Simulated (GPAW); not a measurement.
Records of electronic-structure calculations.

### Near-edge structure at the Li K edge of LiTaO3 (R3c)

It takes space group R3c (No. 161, trigonal). The conventional cell has a = 5.154 Å, b = 5.154 Å, c = 13.783 Å, α = 90.00°, β = 90.00°, γ = 120.00°. Ta has 6 O at 1.91 to 2.07 Å nearest. O has 2 Ta at 1.91 to 2.07 Å and 2 Li at 2.04 to 2.31 Å nearest. Li has 6 O at 2.04 to 2.31 Å nearest. Farther neighbours and most contacts between anions are not listed.

```yaml
method: X-ray absorption from dipole matrix elements to empty bands, plane-wave PAW LDA (and 1 further level or step)
program: GPAW 26.7.0
settings_of_one_run: absorber element Li, edge K, core hole FCH, cutoff 500 eV, 4×4×4 k-mesh, smearing width 0.02 eV, charge keyword 0 e, hole distance 5.154 Å, k mesh spectrum 5×5×5, empty bands 76, core width tabulated 0.036 eV
cost: 4 runs, 5.6 min in all on 4 MPI ranks of Intel Xeon Platinum 8488C (Sapphire Rapids), shared host (the runs of this entry)
notes: The holes are only 5.2 Å apart, so the shape is probably not converged with cell size; no larger cell was run here. The mesh is coarse (0.30 Å⁻¹ between points), so small maxima may be mesh ripples. The structure is a published determination, not relaxed.
absorber_and_edge: Li K, atom 9 of the ground-state input (counted from 1)
surroundings: 3 O at 2.04 Å and 3 O at 2.31 Å (strongly distorted octahedral, site symmetry 3)
highest_intensity_below_16_ev: 4.9 eV above the zero, height 4.40
photon_energy_of_the_zero_with_the_added_terms: 54.6 eV (raw 57.9 eV; LDA puts this hole about 1 eV below PBE, itself good to a few eV)
```

The Li K edge of atom 9, with 3 O at 2.04 Å and 3 O at 2.31 Å (strongly distorted octahedral, site symmetry 3), has its highest intensity of the first 16 eV at 4.9 eV above the zero, near 60 eV in photon energy (LDA puts this hole about 1 eV below PBE, itself good to a few eV), 4.4 times the mean level of the first 20 eV (Gaussian full width 0.9 eV up to 4 eV, rising linearly to 3.5 eV at 25 eV). With each curve scaled to its own mean, the area from −2 to 6 eV with the hole is 9.2 against 1.1, and the centre of weight from −1 to 20 eV moves by -3.9 eV: the hole pulls the absorber's empty states down.

[Logs are printed without paths, hosts, clocks, repeated set-up lines and the standing remarks that a program may print on its own settings, such as how far it seeks lower states.]

[Hosts, paths, dates, database ids (printed as entryN), source tags and the programs' standing remarks are cut or masked in the printed files.]

[Lists of maxima count a maximum above −3 eV only where it reaches 4 % of the highest in the window and stands out from its surroundings by 2 % of it (1.5 % where it reaches 55 %); shoulders and weaker maxima are passed over, and of the rest the first, up to two pre-edge ones and the few strongest are named.]
